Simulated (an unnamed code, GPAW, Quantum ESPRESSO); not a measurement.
# Bands by layer and vacuum level of monolayer BiTeBr, part 6 of 9

Aim: the bands that angle-resolved photoemission would see on monolayer BiTeBr, and the vacuum level.

unnamed code, Quantum ESPRESSO 7.5 and GPAW 26.7.0; DFT, PBEsol, plane-wave PAW, default files, scalar-relativistic (the session's first sound run).

So far, gap on the k-mesh (eV): step 3 (relaxation, PBEsol) 1.78; step 4 (layer-resolved bands, DOS and potential, PBEsol) 1.78; step 5 (with spin–orbit coupling, PBEsol spin-orbit) 0.859; step 6 (Quantum ESPRESSO: self-consistent run) 1.77.

**9. Quantum ESPRESSO: bands**

Level of this step: DFT, PBEsol, plane waves, norm-conserving PseudoDojo pseudopotentials, scalar-relativistic (Quantum ESPRESSO).

The bands are solved at chosen points on the fixed potential, and their plane-wave coefficients give each state's share by layer.

bands.in

```
&control
  calculation = 'bands'
  prefix = 'pes'
  outdir = './tmp'
  pseudo_dir = './pp'
  verbosity = 'high'
  tefield = .true.
  dipfield = .true.
/
&system
  ibrav = 0
  nat = 3
  ntyp = 3
  ecutwfc = 80.0
  ecutrho = 320.0
  occupations = 'smearing'
  nbnd = 27
  smearing = 'fd'
  degauss = 0.00147
  edir = 3
  emaxpos = 0.98
  eopreg = 0.04
  eamp = 0.0
/
&electrons
  conv_thr = 3e-09
  mixing_beta = 0.3
  electron_maxstep = 120
  mixing_mode = 'local-TF'
  diago_full_acc = .true.
/
ATOMIC_SPECIES
Te 127.6000 Te.upf
Bi 208.9804 Bi.upf
Br 79.9040 Br.upf
CELL_PARAMETERS angstrom
 4.199504132 -0.000000000 0.000000000
 -2.099752066 3.636877262 -0.000000000
 0.000000000 -0.000000000 18.594585477
ATOMIC_POSITIONS crystal
Te 0.333333333 0.666666667 0.597354685
Bi -0.000000000 -0.000000000 0.502043371
Br 0.666666667 0.333333333 0.403978237
K_POINTS crystal
48
 0.33333333 0.33333333 0.00000000 1
 0.31666667 0.31666667 0.00000000 1
 0.30000000 0.30000000 0.00000000 1
 0.28333333 0.28333333 0.00000000 1
 0.26666667 0.26666667 0.00000000 1
 0.25000000 0.25000000 0.00000000 1
 ! [... 40 more points ...]
 0.36666667 0.26666667 0.00000000 1
 0.35000000 0.30000000 0.00000000 1
```

Launch:

```console
OMP_NUM_THREADS=1 mpirun -n 8 pw.x -nk 8 -in bands.in > bands.out
```

The program printed:

```text
[banner, memory and clock lines left out]
Program PWSCF v.7.5 starts

          URL

     Presently no symmetry can be used with electric field

     Atomic positions and unit cell read from directory:
     ./tmp/pes.save/

     G-vector sticks info

     bravais-lattice index     =            0
     lattice parameter (alat)  =       7.9359  a.u.
     unit-cell volume          =    1916.5041 (a.u.)^3
     number of atoms/cell      =            3
     number of atomic types    =            3
     number of electrons       =        38.00
     number of Kohn-Sham states=           27
     kinetic-energy cutoff     =      80.0000  Ry
     charge density cutoff     =     320.0000  Ry
     Exchange-correlation= PBESOL
                           (   1   4  10   8   0   0   0)

     celldm(1)=   7.935913  celldm(2)=   0.000000  celldm(3)=   0.000000
     celldm(4)=   0.000000  celldm(5)=   0.000000  celldm(6)=   0.000000

     crystal axes: (cart. coord. in units of alat)
               a(1) = (   1.000000  -0.000000   0.000000 )
               a(2) = (  -0.500000   0.866025  -0.000000 )
               a(3) = (   0.000000  -0.000000   4.427805 )

     reciprocal axes: (cart. coord. in units 2 pi/alat)
               b(1) = (  1.000000  0.577350  0.000000 )
               b(2) = (  0.000000  1.154701  0.000000 )
               b(3) = (  0.000000  0.000000  0.225846 )

     PseudoPot. # 1 for Te read from file:
     ./pp/Te.upf
     Pseudo is Norm-conserving + core correction, Zval = 16.0
     Generated using ONCVPSP code by D. R. Hamann
     Using radial grid of 1294 points,  6 beta functions with:
                l(1) =   0
                l(2) =   0
                l(3) =   1
                l(4) =   1
                l(5) =   2
                l(6) =   2

     PseudoPot. # 2 for Bi read from file:
     ./pp/Bi.upf
     Pseudo is Norm-conserving + core correction, Zval = 15.0
     Generated using ONCVPSP code by D. R. Hamann
     Using radial grid of 1472 points,  6 beta functions with:
                l(1) =   0
                l(2) =   0
                l(3) =   1
                l(4) =   1
                l(5) =   2
                l(6) =   2

     PseudoPot. # 3 for Br read from file:
     ./pp/Br.upf
     Pseudo is Norm-conserving + core correction, Zval =  7.0
     Generated using ONCVPSP code by D. R. Hamann
     Using radial grid of 1098 points,  6 beta functions with:
                l(1) =   0
                l(2) =   0
                l(3) =   1
                l(4) =   1
                l(5) =   2
                l(6) =   2

     atomic species   valence    mass     pseudopotential
     Te               16.00   127.60000     Te( 1.00)
     Bi               15.00   208.98040     Bi( 1.00)
     Br                7.00    79.90400     Br( 1.00)

     No symmetry found

                                    s                        frac. trans.

      isym =  1     identity

 cryst.   s( 1) = (     1          0          0      )
                  (     0          1          0      )
                  (     0          0          1      )

 cart.    s( 1) = (  1.0000000  0.0000000  0.0000000 )
                  (  0.0000000  1.0000000  0.0000000 )
                  (  0.0000000  0.0000000  1.0000000 )

   Cartesian axes

     site n.     atom                  positions (alat units)
         1        Te     tau(   1) = (  -0.0000000   0.5773503   2.6449701  )
         2        Bi     tau(   2) = (   0.0000000   0.0000000   2.2229502  )
         3        Br     tau(   3) = (   0.5000000   0.2886751   1.7887369  )

   Crystallographic axes

     site n.     atom                  positions (cryst. coord.)
         1        Te     tau(   1) = (  0.3333333  0.6666667  0.5973547  )
         2        Bi     tau(   2) = (  0.0000000  0.0000000  0.5020434  )
         3        Br     tau(   3) = (  0.6666667  0.3333333  0.4039782  )

     number of k points=    48  Fermi-Dirac smearing, width (Ry)=  0.0015
                       cart. coord. in units 2pi/alat
        k(    1) = (   0.3333333   0.5773503   0.0000000), wk =   0.0416667
        k(    2) = (   0.3166667   0.5484828   0.0000000), wk =   0.0416667
        k(    3) = (   0.3000000   0.5196152   0.0000000), wk =   0.0416667
        k(    4) = (   0.2833333   0.4907477   0.0000000), wk =   0.0416667
        k(    5) = (   0.2666667   0.4618802   0.0000000), wk =   0.0416667
        k(    6) = (   0.2500000   0.4330127   0.0000000), wk =   0.0416667
        k(    7) = (   0.2333333   0.4041452   0.0000000), wk =   0.0416667
        k(    8) = (   0.2166667   0.3752777   0.0000000), wk =   0.0416667
        k(    9) = (   0.2000000   0.3464102   0.0000000), wk =   0.0416667
        k(   10) = (   0.1833333   0.3175426   0.0000000), wk =   0.0416667
        k(   11) = (   0.1666667   0.2886751   0.0000000), wk =   0.0416667
        k(   12) = (   0.1500000   0.2598076   0.0000000), wk =   0.0416667
        k(   13) = (   0.1333333   0.2309401   0.0000000), wk =   0.0416667
        k(   14) = (   0.1166667   0.2020726   0.0000000), wk =   0.0416667
        k(   15) = (   0.1000000   0.1732051   0.0000000), wk =   0.0416667
        k(   16) = (   0.0833333   0.1443376   0.0000000), wk =   0.0416667
[...]
cryst. coord.
[...]
k(   41) = (   0.4666667   0.0666667   0.0000000), wk =   0.0416667
        k(   42) = (   0.4500000   0.1000000   0.0000000), wk =   0.0416667
        k(   43) = (   0.4333333   0.1333333   0.0000000), wk =   0.0416667
        k(   44) = (   0.4166667   0.1666667   0.0000000), wk =   0.0416667
        k(   45) = (   0.4000000   0.2000000   0.0000000), wk =   0.0416667
        k(   46) = (   0.3833333   0.2333333   0.0000000), wk =   0.0416667
        k(   47) = (   0.3666667   0.2666667   0.0000000), wk =   0.0416667
        k(   48) = (   0.3500000   0.3000000   0.0000000), wk =   0.0416667

     Dense  grid:   185385 G-vectors     FFT dimensions: (  45,  45, 216)

     The potential is recalculated from file :
     ./tmp/pes.save/charge-density

     Adding external electric field

     Computed dipole along edir(3) :
        Elec. dipole          0.2104 Ry au,          0.5347 Debye
        Ion. dipole           0.2111 Ry au,          0.5365 Debye
        Dipole                0.1113 Ry au,          0.2829 Debye
        Dipole field          0.0007 Ry au,

        Potential amp.       -0.0492 Ry
        Total length         33.7331 bohr

     Starting wfcs are   22 randomized atomic wfcs +    5 random wfcs

     Band Structure Calculation
     Davidson diagonalization with overlap

     Computing kpt #:     1  of     6 on this pool

     Computing kpt #:     2  of     6 on this pool

     Computing kpt #:     3  of     6 on this pool

     Computing kpt #:     4  of     6 on this pool

     Computing kpt #:     5  of     6 on this pool

     Computing kpt #:     6  of     6 on this pool

     ethr =  7.89E-12,  avg # of iterations = 53.1

     End of band structure calculation

          k = 0.3333 0.5774 0.0000 ( 23157 PWs)   bands (ev):

   -37.2552 -37.2549 -37.2470 -37.2468 -37.2406 -23.8847 -23.8804 -23.8640
   -23.8632 -23.8505 -15.4569 -11.7923 -11.3737  -5.2955  -4.9798  -4.9084
    -3.0902  -2.7285  -2.1461   1.2844   2.1654   2.4844   5.6814   6.1021
     6.1575   6.6150   6.6452

          k = 0.3167 0.5485 0.0000 ( 23153 PWs)   bands (ev):

   -37.2552 -37.2548 -37.2470 -37.2468 -37.2406 -23.8854 -23.8797 -23.8647
   -23.8626 -23.8505 -15.4589 -11.8288 -11.3370  -5.2946  -5.0299  -4.8346
    -3.0946  -2.7286  -2.1377   1.2874   2.1556   2.4730   5.5844   5.9028
     6.3098   6.6098   6.7461

          k = 0.3000 0.5196 0.0000 ( 23145 PWs)   bands (ev):

   -37.2553 -37.2548 -37.2470 -37.2468 -37.2406 -23.8868 -23.8783 -23.8655
   -23.8619 -23.8504 -15.4656 -11.9199 -11.2448  -5.2874  -5.0794  -4.7181
    -3.1109  -2.7236  -2.1129   1.2937   2.1269   2.4455   5.4212   5.6796
     6.2844   6.5708   6.9582

          k = 0.2833 0.4907 0.0000 ( 23151 PWs)   bands (ev):

   -37.2554 -37.2547 -37.2470 -37.2468 -37.2406 -23.8880 -23.8770 -23.8663
   -23.8615 -23.8502 -15.4775 -12.0372 -11.1248  -5.2749  -5.0963  -4.5902
    -3.1367  -2.7096  -2.0747   1.3001   2.0814   2.4092   5.2382   5.4954
     6.1567   6.4771   7.0323

          k = 0.2667 0.4619 0.0000 ( 23135 PWs)   bands (ev):

   -37.2555 -37.2547 -37.2471 -37.2467 -37.2407 -23.8891 -23.8758 -23.8669
   -23.8613 -23.8502 -15.4948 -12.1656 -10.9916  -5.2570  -5.0770  -4.4572
    -3.1618  -2.6897  -2.0275   1.3053   2.0219   2.3681   5.0454   5.3646
     5.9853   6.3325   6.9748

          k = 0.2500 0.4330 0.0000 ( 23149 PWs)   bands (ev):

   -37.2556 -37.2547 -37.2471 -37.2467 -37.2407 -23.8899 -23.8748 -23.8674
[...]
5.7930   6.1623   6.8373

          k = 0.2333 0.4041 0.0000 ( 23147 PWs)   bands (ev):

[...]
5.5923   5.9853   6.6765

          k = 0.2167 0.3753 0.0000 ( 23133 PWs)   bands (ev):

[...]
5.3924   5.8107   6.5147

          k = 0.2000 0.3464 0.0000 ( 23143 PWs)   bands (ev):

[...]
5.2358   5.6475   6.3561

          k = 0.1833 0.3175 0.0000 ( 23137 PWs)   bands (ev):

[...]
5.2366   5.5216   6.1998

          k = 0.1667 0.2887 0.0000 ( 23139 PWs)   bands (ev):

[...]
5.1709   5.4893   6.0455

          k = 0.1500 0.2598 0.0000 ( 23129 PWs)   bands (ev):

[...]
5.0498   5.5325   5.8959

          k = 0.1333 0.2309 0.0000 ( 23157 PWs)   bands (ev):

[...]
4.9297   5.5829   5.7624

          k = 0.1167 0.2021 0.0000 ( 23149 PWs)   bands (ev):

[...]
4.8614   5.5496   5.7067

          k = 0.1000 0.1732 0.0000 ( 23177 PWs)   bands (ev):

[...]
4.9150   5.4330   5.7115

          k = 0.0833 0.1443 0.0000 ( 23177 PWs)   bands (ev):

[...]
5.0528   5.3150   5.6937

[...]
k = 0.4667 0.3464 0.0000 ( 23146 PWs)   bands (ev):

[...]
6.3237   6.5823   7.0458

          k = 0.4500 0.3753 0.0000 ( 23168 PWs)   bands (ev):

[...]
6.3744   6.6201   7.0046

          k = 0.4333 0.4041 0.0000 ( 23162 PWs)   bands (ev):

[...]
6.4118   6.6548   6.9339

          k = 0.4167 0.4330 0.0000 ( 23172 PWs)   bands (ev):

[...]
6.4189   6.6635   6.9114

          k = 0.4000 0.4619 0.0000 ( 23156 PWs)   bands (ev):

[...]
6.4063   6.6465   6.9472

          k = 0.3833 0.4907 0.0000 ( 23184 PWs)   bands (ev):

[...]
-23.8603 -23.8502 -15.4706 -11.9752 -11.1929  -5.3974  -4.9640  -4.6306
    -3.0742  -2.7544  -2.1184   1.3421   2.0601   2.3345   4.7377   6.2157
     6.3959   6.6189   6.9840

          k = 0.3667 0.5196 0.0000 ( 23168 PWs)   bands (ev):

   -37.2554 -37.2547 -37.2470 -37.2468 -37.2406 -23.8873 -23.8779 -23.8660
   -23.8614 -23.8504 -15.4636 -11.8952 -11.2714  -5.3355  -5.0218  -4.7365
    -3.0889  -2.7406  -2.1259   1.3066   2.1234   2.4182   5.1089   6.1491
     6.3673   6.6028   6.8971

          k = 0.3500 0.5485 0.0000 ( 23147 PWs)   bands (ev):

   -37.2552 -37.2548 -37.2470 -37.2468 -37.2406 -23.8855 -23.8796 -23.8648
   -23.8625 -23.8505 -15.4587 -11.8246 -11.3415  -5.3014  -5.0191  -4.8398
    -3.0915  -2.7311  -2.1393   1.2891   2.1554   2.4692   5.4875   6.0664
     6.2944   6.6081   6.7237

     XML data file, pseudopotentials, collected wavefunctions

```

A(k,E), total over k along the path and E. Zero: valence-band maximum.

Values in eV⁻¹, 12 rows by 16 columns, each cell a mean:
```
1.72 1.88 1.82 1.19 0.94 0.25 0.10 0.11 0.62 1.71 1.90 1.90 1.91 1.85 1.98 1.73
0.93 0.95 1.08 1.74 1.99 2.35 1.92 2.02 1.90 0.96 1.01 1.01 1.06 1.11 0.96 0.94
0.05 0.05 0.06 0.07 0.12 0.54 1.04 0.93 0.61 0.39 0.15 0.10 0.09 0.06 0.05 0.05
0.05 0.05 0.06 0.08 0.11 0.13 0.16 0.14 0.12 0.08 0.06 0.05 0.05 0.05 0.05 0.04
0.84 0.96 1.01 1.05 1.52 2.06 2.76 2.37 1.90 1.73 1.00 0.31 0.24 0.42 0.82 0.82
1.94 1.66 1.69 1.91 1.52 1.18 1.05 1.12 1.21 1.25 1.96 2.65 2.61 2.49 2.00 1.97
0.34 0.57 1.09 1.13 2.10 2.70 2.21 2.50 2.50 1.95 1.40 0.98 0.75 0.40 0.29 0.32
1.76 1.70 1.76 1.89 0.91 0.11 0.07 0.08 0.44 1.09 1.02 1.21 1.42 1.77 1.88 1.82
1.27 1.24 0.56 0.10 0.04 0.03 0.02 0.03 0.03 0.08 0.73 0.98 0.97 1.00 1.07 1.19
0.05 0.04 0.03 0.02 0.02 0.01 0.01 0.01 0.02 0.02 0.03 0.05 0.07 0.06 0.05 0.05
0.02 0.02 0.02 0.01 0.01 0.01 0.01 0.01 0.01 0.01 0.01 0.02 0.02 0.02 0.02 0.02
0.01 0.01 0.01 0.01 0.01 0.01 0.01 0.01 0.01 0.01 0.01 0.01 0.01 0.01 0.01 0.01
```
Columns: k along the path (Å⁻¹) from 0 to 2.36; rows upwards: E (eV) from -7.20 to 4.11.

Peaks of A(k,E) at the labelled points: for each region the eleven nearest the zero at most, each over 6 % of that point's highest, and the highest may be left out; weight and spread sum the levels within three half widths or 0.3 eV, so near peaks share levels. Peaks of the spectral function, the first 40 of 80 rows:

| point | weight on | E (eV) | A (1/eV) | weight near the peak | rms spread of levels (eV) |
| --- | --- | --- | --- | --- | --- |
| K | total | -3.64 | 4.388 | 1 | 0 |
| K | total | -3.3 | 6.845 | 2 | 0.036 |
| K | total | -1.44 | 4.216 | 1 | 0 |
| K | total | -1.08 | 4.256 | 1 | 0 |
| K | total | -0.5 | 4.088 | 1 | 0 |
| K | total | 2.94 | 4.015 | 1 | 0 |
| K | total | 3.82 | 4.244 | 1 | 0 |
| K | top | -3.64 | 0.946 | 0.22 | 0 |
| K | top | -3.28 | 1.267 | 0.358 | 0.034 |
| K | top | -1.44 | 1.45 | 0.344 | 0 |
| K | top | -1.08 | 1.461 | 0.343 | 0 |
| K | top | -0.5 | 1.645 | 0.404 | 0 |
| K | top | 2.94 | 1.398 | 0.349 | 0 |
| K | top | 3.82 | 1.143 | 0.264 | 0 |
| K | middle | -3.64 | 1.166 | 0.28 | 0 |
| K | middle | -3.32 | 0.951 | 0.241 | 0.027 |
| K | middle | -1.44 | 0.207 | 0.044 | 0 |
| K | middle | -1.08 | 0.576 | 0.14 | 0 |
| K | middle | -0.5 | 0.332 | 0.08 | 0 |
| K | middle | 2.94 | 1.338 | 0.335 | 0 |
| K | middle | 3.82 | 1.286 | 0.317 | 0 |
| K | middle | 4.12 | 0.363 | 0.071 | 0 |
| K | bottom | -3.64 | 0.907 | 0.184 | 0 |
| K | bottom | -3.3 | 2.781 | 0.826 | 0.036 |
| K | bottom | -1.44 | 1.413 | 0.336 | 0 |
| K | bottom | -1.08 | 1.358 | 0.317 | 0 |
| K | bottom | -0.5 | 1.522 | 0.374 | 0 |
| K | bottom | 2.94 | 0.576 | 0.143 | 0 |
| K | bottom | 3.82 | 0.681 | 0.158 | 0 |
| Γ | total | -1.88 | 4.492 | 1 | 0 |
| Γ | total | -1.58 | 8.235 | 3 | 0.141 |
| Γ | total | -0.42 | 4.479 | 1 | 0 |
| Γ | total | -0.1 | 8.201 | 2 | 0 |
| Γ | total | 1.76 | 4.019 | 1 | 0 |
| Γ | total | 2.72 | 8.002 | 2 | 0 |
| Γ | top | -1.88 | 0.462 | 0.112 | 0 |
| Γ | top | -0.42 | 1.828 | 0.402 | 0 |
| Γ | top | -0.1 | 4.118 | 1.015 | 0 |
| Γ | top | 1.76 | 0.852 | 0.21 | 0 |
| Γ | top | 2.72 | 2.118 | 0.529 | 0 |

Levels are drawn here with a half width of 0.08 eV, so heights of A(k,E) don't compare between steps with other widths.

(Part 6 of 9 ends here.)

[Logs are printed without paths, hosts, clocks, repeated set-up lines and the standing remarks that a program may print on its own settings, such as how far it seeks lower states.]

[Hosts, paths, dates, database ids (printed as entryN), source tags and the programs' standing remarks are cut or masked in the printed files.]

[Maps of the electrostatic potential energy from the unnamed code leave out the sawtooth potential of an applied field or a dipole correction, so their vacuum need not be flat; work functions include it.]
